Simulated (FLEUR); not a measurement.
# FeCo (Wairauite): energy against a fixed spin moment

Aim: the energy of FeCo (Wairauite) as a function of its total spin moment.

Main program and level: FLEUR MaX-R8.1; PBE; all-electron FLAPW, Dirac cores, scalar-relativistic bands.

## Step 1: The starting structure

Symmetry: Pm-3m, No. 221, cubic system. The conventional cell has a = 2.857 Å, b = 2.857 Å, c = 2.857 Å, α = 90.00°, β = 90.00°, γ = 90.00°. Nearest to Fe lie 8 Co at 2.47 Å. Co has 8 Fe at 2.47 Å nearest. Farther neighbours are not listed.

Coordinates:

```cif
data_structure
_symmetry_space_group_name_H-M 'P 1'
_symmetry_Int_Tables_number 1
_cell_length_a 2.8570
_cell_length_b 2.8570
_cell_length_c 2.8570
_cell_angle_alpha 90.000
_cell_angle_beta 90.000
_cell_angle_gamma 90.000
_cell_volume 23.32
loop_
_atom_site_label
_atom_site_type_symbol
_atom_site_fract_x
_atom_site_fract_y
_atom_site_fract_z
_atom_site_occupancy
Fe1 Fe 0.50000 0.50000 0.50000 1
Co2 Co 0.00000 0.00000 0.00000 1
```

## Step 2: The free run

The free run tells which range of moments is worth scanning.

inpgen writes inp.xml from crystal.txt; cutoffs, mixing, functional, smearing and local orbitals are then set in the file. The k list default-1 (kpts.xml, not shown) is a Γ-centred 12×12×12 mesh; where the ranks do not divide the number of points, some are split in two of half the weight.

inp.xml

```
<?xml version="1.0" encoding="UTF-8" standalone="no"?>
<fleurInput fleurInputVersion="0.39">
   <comment>
      FeCo
   </comment>
   <calculationSetup>
      <cutoffs Kmax="3.6" Gmax="10.8" GmaxXC="10.8" numbands="0"/>
      <scfLoop itmax="120" minDistance="0.00002" maxIterBroyd="15" imix="Anderson" alpha="0.05" precondParam="0.0" spinf="2.0" sdNocoIR="T"/>
      <coreElectrons ctail="T" frcor="F" kcrel="0" coretail_lmax="0"/>
      <xcFunctional name="pbe" relativisticCorrections="F"/>
      <magnetism jspins="2"/>
      <soc l_soc="F" theta="0.0" phi="0.0" spav="F"/>
      <expertModes spex="0" secvar="F"/>
      <geometryOptimization l_f="F" forcealpha="1.0" forcemix="BFGS" epsdisp="0.00001" epsforce="0.00001"/>
      <ldaU l_linMix="F" mixParam="0.05" spinf="1.0"/>
   </calculationSetup>
   <cell>
      <bzIntegration valenceElectrons="33.0" mode="hist" fermiSmearingEnergy="0.00183747">
         <kPointListSelection listName="default-1"/>
         <xi:include xmlns:xi="http://www.w3.org/2001/XInclude" href="kpts.xml"> </xi:include>
      </bzIntegration>
      <xi:include xmlns:xi="http://www.w3.org/2001/XInclude" href="sym.xml"> </xi:include>
      <bulkLattice scale="1.0">
         <bravaisMatrix>
            <row-1>    5.3989475379821998     0.0000000000000000     0.0000000000000000</row-1>
            <row-2>    0.0000000000000000     5.3989475379821998     0.0000000000000000</row-2>
            <row-3>    0.0000000000000000     0.0000000000000000     5.3989475379821998</row-3>
         </bravaisMatrix>
      </bulkLattice>
   </cell>
   <atomSpecies>
      <species name="Iron (Fe) 2.801" element="Fe" atomicNumber="26">
         <mtSphere radius="2.28" gridPoints="753" logIncrement="0.016"/>
         <atomicCutoffs lmax="8" lnonsphr="6"/>
         <electronConfig flipSpins="F">
            <coreConfig>(1s1/2) (2s1/2) (2p1/2) (2p3/2)</coreConfig>
            <valenceConfig>(3s1/2) (3p1/2) (3p3/2) (4s1/2) (3d3/2) (3d5/2)</valenceConfig>
            <stateOccupation state="(3d3/2)" spinUp="1.4005" spinDown="0.9995"/>
            <stateOccupation state="(3d5/2)" spinUp="3.0" spinDown="0.6"/>
         </electronConfig>
         <energyParameters s="4" p="4" d="3" f="4"/>
         <lo type="SCLO" l="0" n="3" eDeriv="0"/>
         <lo type="SCLO" l="1" n="3" eDeriv="0"/>
      </species>
      <species name="Cobalt (Co2.000" element="Co" atomicNumber="27">
         <mtSphere radius="2.28" gridPoints="753" logIncrement="0.016"/>
         <atomicCutoffs lmax="8" lnonsphr="6"/>
         <electronConfig flipSpins="F">
            <coreConfig>(1s1/2) (2s1/2) (2p1/2) (2p3/2)</coreConfig>
            <valenceConfig>(3s1/2) (3p1/2) (3p3/2) (4s1/2) (3d3/2) (3d5/2)</valenceConfig>
            <stateOccupation state="(3d3/2)" spinUp="1.5" spinDown="1.3"/>
            <stateOccupation state="(3d5/2)" spinUp="3.0" spinDown="1.2"/>
         </electronConfig>
         <energyParameters s="4" p="4" d="3" f="4"/>
         <lo type="SCLO" l="0" n="3" eDeriv="0"/>
         <lo type="SCLO" l="1" n="3" eDeriv="0"/>
      </species>
   </atomSpecies>
   <atomGroups>
      <atomGroup species="Iron (Fe) 2.801">
         <relPos label="                   1">1.000/2.000 1.000/2.000 1.000/2.000</relPos>
         <force calculate="T" relaxXYZ="TTT"/>
      </atomGroup>
      <atomGroup species="Cobalt (Co2.000">
         <relPos label="                   2">.0000000000 .0000000000 .0000000000</relPos>
         <force calculate="T" relaxXYZ="TTT"/>
      </atomGroup>
   </atomGroups>
   <output dos="F" band="F" slice="F">
      <bandDOS minEnergy="-.5*Htr" maxEnergy="0.5*Htr" sigma="0.015" storeEVData="T"/>
      <plotting iplot="0" polar="F">
         <plot TwoD="T" vec1="  1.0  0.0  0.0" vec2="  0.0  1.0  0.0" vec3="  0.0  0.0  1.0" zero="  0.0  0.0  0.0" file="plot"/>
      </plotting>
      <moessbauerParams electricFieldGradient="F" isomerShift="F" coreHyperfine="F" valenceHyperfine="F"/>
   </output>
</fleurInput>
```

crystal.txt

```
FeCo
&input film=F cartesian=F /
2.85700000000  0.00000000000  0.00000000000
0.00000000000  2.85700000000  0.00000000000
0.00000000000  0.00000000000  2.85700000000
1.8897261246
1.0 1.0 1.0

2
26 0.50000000000  0.50000000000  0.50000000000 : 2.801
27 0.00000000000  0.00000000000  0.00000000000 : 2.000

&kpt div1=12 div2=12 div3=12 gamma=T /
```

Started as:

```sh
$ OMP_NUM_THREADS=1 inpgen -f crystal.txt > inpgen.log  # inp.xml is then edited as shown
$ OMP_NUM_THREADS=1 mpirun -n 4 fleur_MPI > fleur.log
```

The program printed:

```text
Welcome to FLEUR        (www.flapw.de)
      MaX-Release 8.1          (www.max-centre.eu)

 ========== k-point set info ==========
 Selected k-point list: default-1
 k-point list type: mesh
 12 x 12 x 12
 Number of k points: 84

 ------------Calculation Setup---------------------------
 Number of MPI-tasks      :            4
 Number of PE/node        :            4
 Number of OMP-threads    :            1
 k-points in parallel     :            4
 pe's per k-point         :            1
 No of k-point loops      :           21
 Eigenvalue solver        :       lapack
 Number of basis functions:          148
 Approximate size of matrices (H+S) per k-point:         0.000 GB
 --------------------------------------------------------
 Iteration:     1   Distance:      16.01563652 me/bohr^3
 Iteration:     2   Distance:      11.77246532 me/bohr^3
 Iteration:     3   Distance:      11.04511578 me/bohr^3
 Iteration:     4   Distance:       8.05354243 me/bohr^3
 Iteration:     5   Distance:       5.56971353 me/bohr^3
 Iteration:     6   Distance:       1.68278900 me/bohr^3
 Iteration:     7   Distance:       1.66159124 me/bohr^3
 Iteration:     8   Distance:       0.35424378 me/bohr^3
 Iteration:     9   Distance:       0.32398387 me/bohr^3
 Iteration:    10   Distance:       0.07717347 me/bohr^3
 Iteration:    11   Distance:       0.09988599 me/bohr^3
 Iteration:    12   Distance:       0.03265650 me/bohr^3
 Iteration:    13   Distance:       0.03753195 me/bohr^3
 Iteration:    14   Distance:       0.00217325 me/bohr^3
 Iteration:    15   Distance:       0.00210718 me/bohr^3
 Iteration:    16   Distance:       0.00097736 me/bohr^3
 Iteration:    17   Distance:       0.00099147 me/bohr^3
 Iteration:    18   Distance:       0.00075246 me/bohr^3
 Iteration:    19   Distance:       0.00012199 me/bohr^3
 Iteration:    20   Distance:       0.00003827 me/bohr^3
 Iteration:    21   Distance:       0.00003432 me/bohr^3
 Iteration:    22   Distance:       0.00000512 me/bohr^3

 ********************************************************************
 Run finished successfully
 Stop message:
   all done
 ********************************************************************

--- out.xml (last complete iteration) ---
<iteration numberForCurrentRun="   22" overallNumber="   22">
         <energyParameters units="Htr">
            <atomicEP atomType="1" spin="1" branch="4s" branchLowest="-2.91" branchHighest="1.89" value="0.1894608329"/>
            <atomicEP atomType="1" spin="1" branch="4p" branchLowest="-1.65" branchHighest="2.47" value="0.3224144632"/>
            <atomicEP atomType="1" spin="1" branch="3d" branchLowest="-9.99" branchHighest="0.37" value="0.2442021589"/>
            <atomicEP atomType="1" spin="1" branch="4f" branchLowest="-9.99" branchHighest="3.52" value="0.6357605208"/>
            <loAtomicEP atomType="1" spin="1" branch="3s" branchLowest="-29.55" branchHighest="-2.91" value="-2.9165037974"/>
            <loAtomicEP atomType="1" spin="1" branch="3p" branchLowest="-25.08" branchHighest="-1.65" value="-1.6686030233"/>
            <atomicEP atomType="2" spin="1" branch="4s" branchLowest="-3.19" branchHighest="1.79" value="0.1997001554"/>
            <atomicEP atomType="2" spin="1" branch="4p" branchLowest="-1.83" branchHighest="2.38" value="0.3379145754"/>
            <atomicEP atomType="2" spin="1" branch="3d" branchLowest="-9.99" branchHighest="0.36" value="0.2514914261"/>
            <atomicEP atomType="2" spin="1" branch="4f" branchLowest="-9.99" branchHighest="3.60" value="0.6559429656"/>
            <loAtomicEP atomType="2" spin="1" branch="3s" branchLowest="-32.44" branchHighest="-3.19" value="-3.1905142971"/>
            <loAtomicEP atomType="2" spin="1" branch="3p" branchLowest="-27.69" branchHighest="-1.83" value="-1.8406326650"/>
            <atomicEP atomType="1" spin="2" branch="4s" branchLowest="-2.79" branchHighest="1.98" value="0.1923511429"/>
            <atomicEP atomType="1" spin="2" branch="4p" branchLowest="-1.53" branchHighest="2.56" value="0.3183519734"/>
            <atomicEP atomType="1" spin="2" branch="3d" branchLowest="-9.99" branchHighest="0.49" value="0.3296380087"/>
            <atomicEP atomType="1" spin="2" branch="4f" branchLowest="-9.99" branchHighest="3.61" value="0.6264779886"/>
            <loAtomicEP atomType="1" spin="2" branch="3s" branchLowest="-29.49" branchHighest="-2.79" value="-2.7953398134"/>
            <loAtomicEP atomType="1" spin="2" branch="3p" branchLowest="-25.04" branchHighest="-1.53" value="-1.5503851529"/>
            <atomicEP atomType="2" spin="2" branch="4s" branchLowest="-3.10" branchHighest="1.84" value="0.1863177000"/>
            <atomicEP atomType="2" spin="2" branch="4p" branchLowest="-1.74" branchHighest="2.43" value="0.3186643255"/>
            <atomicEP atomType="2" spin="2" branch="3d" branchLowest="-9.99" branchHighest="0.44" value="0.3081848043"/>
            <atomicEP atomType="2" spin="2" branch="4f" branchLowest="-9.99" branchHighest="3.65" value="0.6325679597"/>
            <loAtomicEP atomType="2" spin="2" branch="3s" branchLowest="-32.40" branchHighest="-3.10" value="-3.1082045264"/>
            <loAtomicEP atomType="2" spin="2" branch="3p" branchLowest="-27.66" branchHighest="-1.74" value="-1.7605559613"/>
         </energyParameters>
         <bandgap value="0.0024726169" units="eV"/>
         <sumValenceSingleParticleEnergies value="-28.2058047835" units="Htr"/>
         <FermiEnergy value="0.3555158998" units="Htr"/>
         <valenceDensity>
            <mtCharges spin="1">
               <mtCharge atomType="1" total="8.8126141" s="1.1916799" p="3.1699124" d="4.4341375" f="0.0127498"/>
               <mtCharge atomType="2" total="8.9000982" s="1.2058777" p="3.1795684" d="4.4969734" f="0.0132383"/>
            </mtCharges>
            <mtCharges spin="2">
               <mtCharge atomType="1" total="5.9696854" s="1.1851964" p="3.1988725" d="1.5702775" f="0.0124809"/>
               <mtCharge atomType="2" total="7.0834646" s="1.2124067" p="3.2211259" d="2.6383172" f="0.0093695"/>
            </mtCharges>
            <spinDependentCharge spin="1" total="18.7709551" interstitial="1.0582428" mtSpheres="17.7127123"/>
            <spinDependentCharge spin="2" total="14.2290449" interstitial="1.1758949" mtSpheres="13.0531500"/>
            <totalCharge value="33.0000000000"/>
         </valenceDensity>
         <coreStates atomType="     1" atomicNumber=" 26" spin="1" kinEnergy="    574.5868741921" eigValSum="   -361.3631881317" lostElectrons=" 0.000000">
            <state n="1" l="0" j="0.5" energy="-256.5556461378" weight="1.0000000000"/>
            <state n="2" l="0" j="0.5" energy="-29.5480422578" weight="1.0000000000"/>
            <state n="2" l="1" j="0.5" energy="-25.3918959979" weight="1.0000000000"/>
            <state n="2" l="1" j="1.5" energy="-24.9338018691" weight="2.0000000000"/>
         </coreStates>
         <coreStates atomType="     1" atomicNumber=" 26" spin="2" kinEnergy="    575.1361062533" eigValSum="   -361.1886719843" lostElectrons=" 0.000000">
            <state n="1" l="0" j="0.5" energy="-256.5560770030" weight="1.0000000000"/>
            <state n="2" l="0" j="0.5" energy="-29.4944935583" weight="1.0000000000"/>
            <state n="2" l="1" j="0.5" energy="-25.3522148561" weight="1.0000000000"/>
            <state n="2" l="1" j="1.5" energy="-24.8929432835" weight="2.0000000000"/>
         </coreStates>
         <coreStates atomType="     2" atomicNumber=" 27" spin="1" kinEnergy="    624.7367474796" eigValSum="   -393.8905331777" lostElectrons=" 0.000000">
            <state n="1" l="0" j="0.5" energy="-278.3716102716" weight="1.0000000000"/>
            <state n="2" l="0" j="0.5" energy="-32.4385596781" weight="1.0000000000"/>
            <state n="2" l="1" j="0.5" energy="-28.0563381847" weight="1.0000000000"/>
            <state n="2" l="1" j="1.5" energy="-27.5120125217" weight="2.0000000000"/>
         </coreStates>
         <coreStates atomType="     2" atomicNumber=" 27" spin="2" kinEnergy="    625.1280910787" eigValSum="   -393.7638982880" lostElectrons=" 0.000000">
            <state n="1" l="0" j="0.5" energy="-278.3719307307" weight="1.0000000000"/>
            <state n="2" l="0" j="0.5" energy="-32.3995753461" weight="1.0000000000"/>
            <state n="2" l="1" j="0.5" energy="-28.0276227218" weight="1.0000000000"/>
            <state n="2" l="1" j="1.5" energy="-27.4823847447" weight="2.0000000000"/>
         </coreStates>
         <allElectronCharges>
            <spinDependentCharge spin="1" total="28.7709551" interstitial="1.0582428" mtSpheres="27.7127123"/>
            <spinDependentCharge spin="2" total="24.2290449" interstitial="1.1758949" mtSpheres="23.0531500"/>
            <totalCharge value="53.0000000004"/>
         </allElectronCharges>
         <magneticMomentsInMTSpheres units="muBohr">
            <globalMagMoment atomType="1" vec="0.00000   0.00000   2.84293"/>
            <localMagMoment atomType="1" vec="0.00000   0.00000   2.84293"/>
            <globalMagMoment atomType="2" vec="0.00000   0.00000   1.81663"/>
            <localMagMoment atomType="2" vec="0.00000   0.00000   1.81663"/>
         </magneticMomentsInMTSpheres>
         <moessbauerParams unitsHFF="kG" unitsIS="e/bohr^3" unitsEFG="Htr/bohr^2">
         </moessbauerParams>
         <totalEnergy value="    -2666.2833694537" units="Htr">
            <sumOfEigenvalues value="    -1538.4120963653">
               <coreElectrons value="-1510.2062915818"/>
               <valenceElectrons value="-28.2058047835"/>
            </sumOfEigenvalues>
            <densityCoulombPotentialIntegral value="-4092.6118852981"/>
            <densityEffectivePotentialIntegral value="-4242.7693944520"/>
            <chargeDenXCDenIntegral value="-115.6563669784"/>
            <FockExchangeEnergyValence value="0.0000000000"/>
            <FockExchangeEnergyCore value="0.0000000000"/>
            <atomTypeDependentContributions atomType="1">
               <electronNucleiInteractionDifferentMTs value="1519.3364029326"/>
               <MadelungTerm value="-10.9919000675"/>
            </atomTypeDependentContributions>
            <atomTypeDependentContributions atomType="2">
               <electronNucleiInteractionDifferentMTs value="1667.9546628576"/>
               <MadelungTerm value="-10.3953920551"/>
            </atomTypeDependentContributions>
            <tkbTimesEntropy value="0.0003713325"/>
            <freeEnergy value="-2666.2837407861"/>
            <extrapolationTo0K value="-2666.2835551199"/>
         </totalEnergy>
         <densityConvergence units="me/bohr^3">
            <chargeDensity spin="1" distance="0.0000037515"/>
            <chargeDensity spin="2" distance="0.0000033262"/>
            <overallChargeDensity distance="0.0000051234"/>
            <spinDensity distance="0.0000049017"/>
         </densityConvergence>
      </iteration>
```

Wall time 13 s (4 MPI ranks of Arm Neoverse V1, shared host); peak memory 0.19 GiB; 54 s of CPU time.

Read from the output:

- free energy: -72553.2767 eV
- program's band gap on this mesh (in a metal only a level spacing): 0.002473 eV
- magnetization: 4.542 μB
- final state: ferromagnetic
- largest moment: 2.843 μB

After 22 cycles the largest moment stands at 2.84 μB.

## Step 3: No spin polarisation

inp.xml, as its differences from that of step 2:

```diff
@@ -10,3 +10,3 @@
       <xcFunctional name="pbe" relativisticCorrections="F"/>
-      <magnetism jspins="2"/>
+      <magnetism jspins="1"/>
       <soc l_soc="F" theta="0.0" phi="0.0" spav="F"/>
@@ -31,3 +31,3 @@
    <atomSpecies>
-      <species name="Iron (Fe) 2.801" element="Fe" atomicNumber="26">
+      <species name="Iron (Fe)" element="Fe" atomicNumber="26">
          <mtSphere radius="2.28" gridPoints="753" logIncrement="0.016"/>
@@ -37,4 +37,4 @@
             <valenceConfig>(3s1/2) (3p1/2) (3p3/2) (4s1/2) (3d3/2) (3d5/2)</valenceConfig>
-            <stateOccupation state="(3d3/2)" spinUp="1.4005" spinDown="0.9995"/>
-            <stateOccupation state="(3d5/2)" spinUp="3.0" spinDown="0.6"/>
+            <stateOccupation state="(3d3/2)" spinUp="1.200000" spinDown="1.200000"/>
+            <stateOccupation state="(3d5/2)" spinUp="1.800000" spinDown="1.800000"/>
          </electronConfig>
@@ -44,3 +44,3 @@
       </species>
-      <species name="Cobalt (Co2.000" element="Co" atomicNumber="27">
+      <species name="Cobalt (Co)" element="Co" atomicNumber="27">
          <mtSphere radius="2.28" gridPoints="753" logIncrement="0.016"/>
@@ -50,4 +50,4 @@
             <valenceConfig>(3s1/2) (3p1/2) (3p3/2) (4s1/2) (3d3/2) (3d5/2)</valenceConfig>
-            <stateOccupation state="(3d3/2)" spinUp="1.5" spinDown="1.3"/>
-            <stateOccupation state="(3d5/2)" spinUp="3.0" spinDown="1.2"/>
+            <stateOccupation state="(3d3/2)" spinUp="1.400000" spinDown="1.400000"/>
+            <stateOccupation state="(3d5/2)" spinUp="2.100000" spinDown="2.100000"/>
          </electronConfig>
@@ -59,3 +59,3 @@
    <atomGroups>
-      <atomGroup species="Iron (Fe) 2.801">
+      <atomGroup species="Iron (Fe)">
          <relPos label="                   1">1.000/2.000 1.000/2.000 1.000/2.000</relPos>
@@ -63,3 +63,3 @@
       </atomGroup>
-      <atomGroup species="Cobalt (Co2.000">
+      <atomGroup species="Cobalt (Co)">
          <relPos label="                   2">.0000000000 .0000000000 .0000000000</relPos>
```

crystal.txt, as its differences from that of step 2:

```diff
@@ -9,4 +9,4 @@
 2
-26 0.50000000000  0.50000000000  0.50000000000 : 2.801
-27 0.00000000000  0.00000000000  0.00000000000 : 2.000
+26 0.50000000000  0.50000000000  0.50000000000
+27 0.00000000000  0.00000000000  0.00000000000
```

The program printed:

```text
[banner, memory and clock lines left out]
Welcome to FLEUR        (www.flapw.de)
      MaX-Release 8.1          (www.max-centre.eu)

 ========== k-point set info ==========
 Selected k-point list: default-1
 k-point list type: mesh
 12 x 12 x 12
 Number of k points: 84

 [... set-up left out ...]
 Iteration:     1   Distance:      21.60166243 me/bohr^3
 Iteration:     2   Distance:      13.73746460 me/bohr^3
 Iteration:     3   Distance:       8.43463519 me/bohr^3
 Iteration:     4   Distance:       5.71980386 me/bohr^3
 Iteration:     5   Distance:       7.94874114 me/bohr^3
 Iteration:     6   Distance:       1.90027735 me/bohr^3
 Iteration:     7   Distance:       0.55133473 me/bohr^3
 Iteration:     8   Distance:       0.32948835 me/bohr^3
 Iteration:     9   Distance:       0.10045766 me/bohr^3
 Iteration:    10   Distance:       0.00788313 me/bohr^3
 Iteration:    11   Distance:       0.03929756 me/bohr^3
 Iteration:    12   Distance:       0.00314683 me/bohr^3
 Iteration:    13   Distance:       0.00105594 me/bohr^3
 Iteration:    14   Distance:       0.00001861 me/bohr^3

 ********************************************************************
 Run finished successfully
 Stop message:
   all done
 ********************************************************************

--- out.xml (last complete iteration) ---
<iteration numberForCurrentRun="   14" overallNumber="   14">
         [... left out ...]
         <bandgap value="0.0008883886" units="eV"/>
         <sumValenceSingleParticleEnergies value="-28.1887283431" units="Htr"/>
         <FermiEnergy value="0.3315350138" units="Htr"/>
         [... left out ...]
         <totalEnergy value="    -2666.2361912470" units="Htr">
            <sumOfEigenvalues value="    -1538.5810173196">
               <coreElectrons value="-1510.3922889765"/>
               <valenceElectrons value="-28.1887283431"/>
            </sumOfEigenvalues>
         [... left out ...]
            <freeEnergy value="-2666.2386832135"/>
            <extrapolationTo0K value="-2666.2374372303"/>
         </totalEnergy>
         <densityConvergence units="me/bohr^3">
            <chargeDensity spin="1" distance="0.0000186148"/>
         </densityConvergence>
      </iteration>
```

It took 5.8 s on 4 MPI ranks; peak memory 0.16 GiB.

This step gave:

```yaml
free_energy: -72552.0506 eV
program_s_band_gap_on_this_mesh_in_a_metal_only_a_level_spacing: 8.88e-4 eV
final_state: non-magnetic (no spin polarisation)
```

Its energy lies +1226.1 meV a cell from the free run's.

[end of part 1 of 2]

[Logs and program files are shortened in this print: banners, set-up blocks, solver, clock and traceback lines can be left out without a mark of their own.]

[Logs are printed without paths, hosts, clocks, repeated set-up lines and the standing remarks that a program may print on its own settings, such as how far it seeks lower states.]

[Hosts, paths, dates, database ids (printed as entryN), source tags and the programs' standing remarks are cut or masked in the printed files.]

[Where a cell is said to come from a database of computed structures, the database is the Materials Project.]
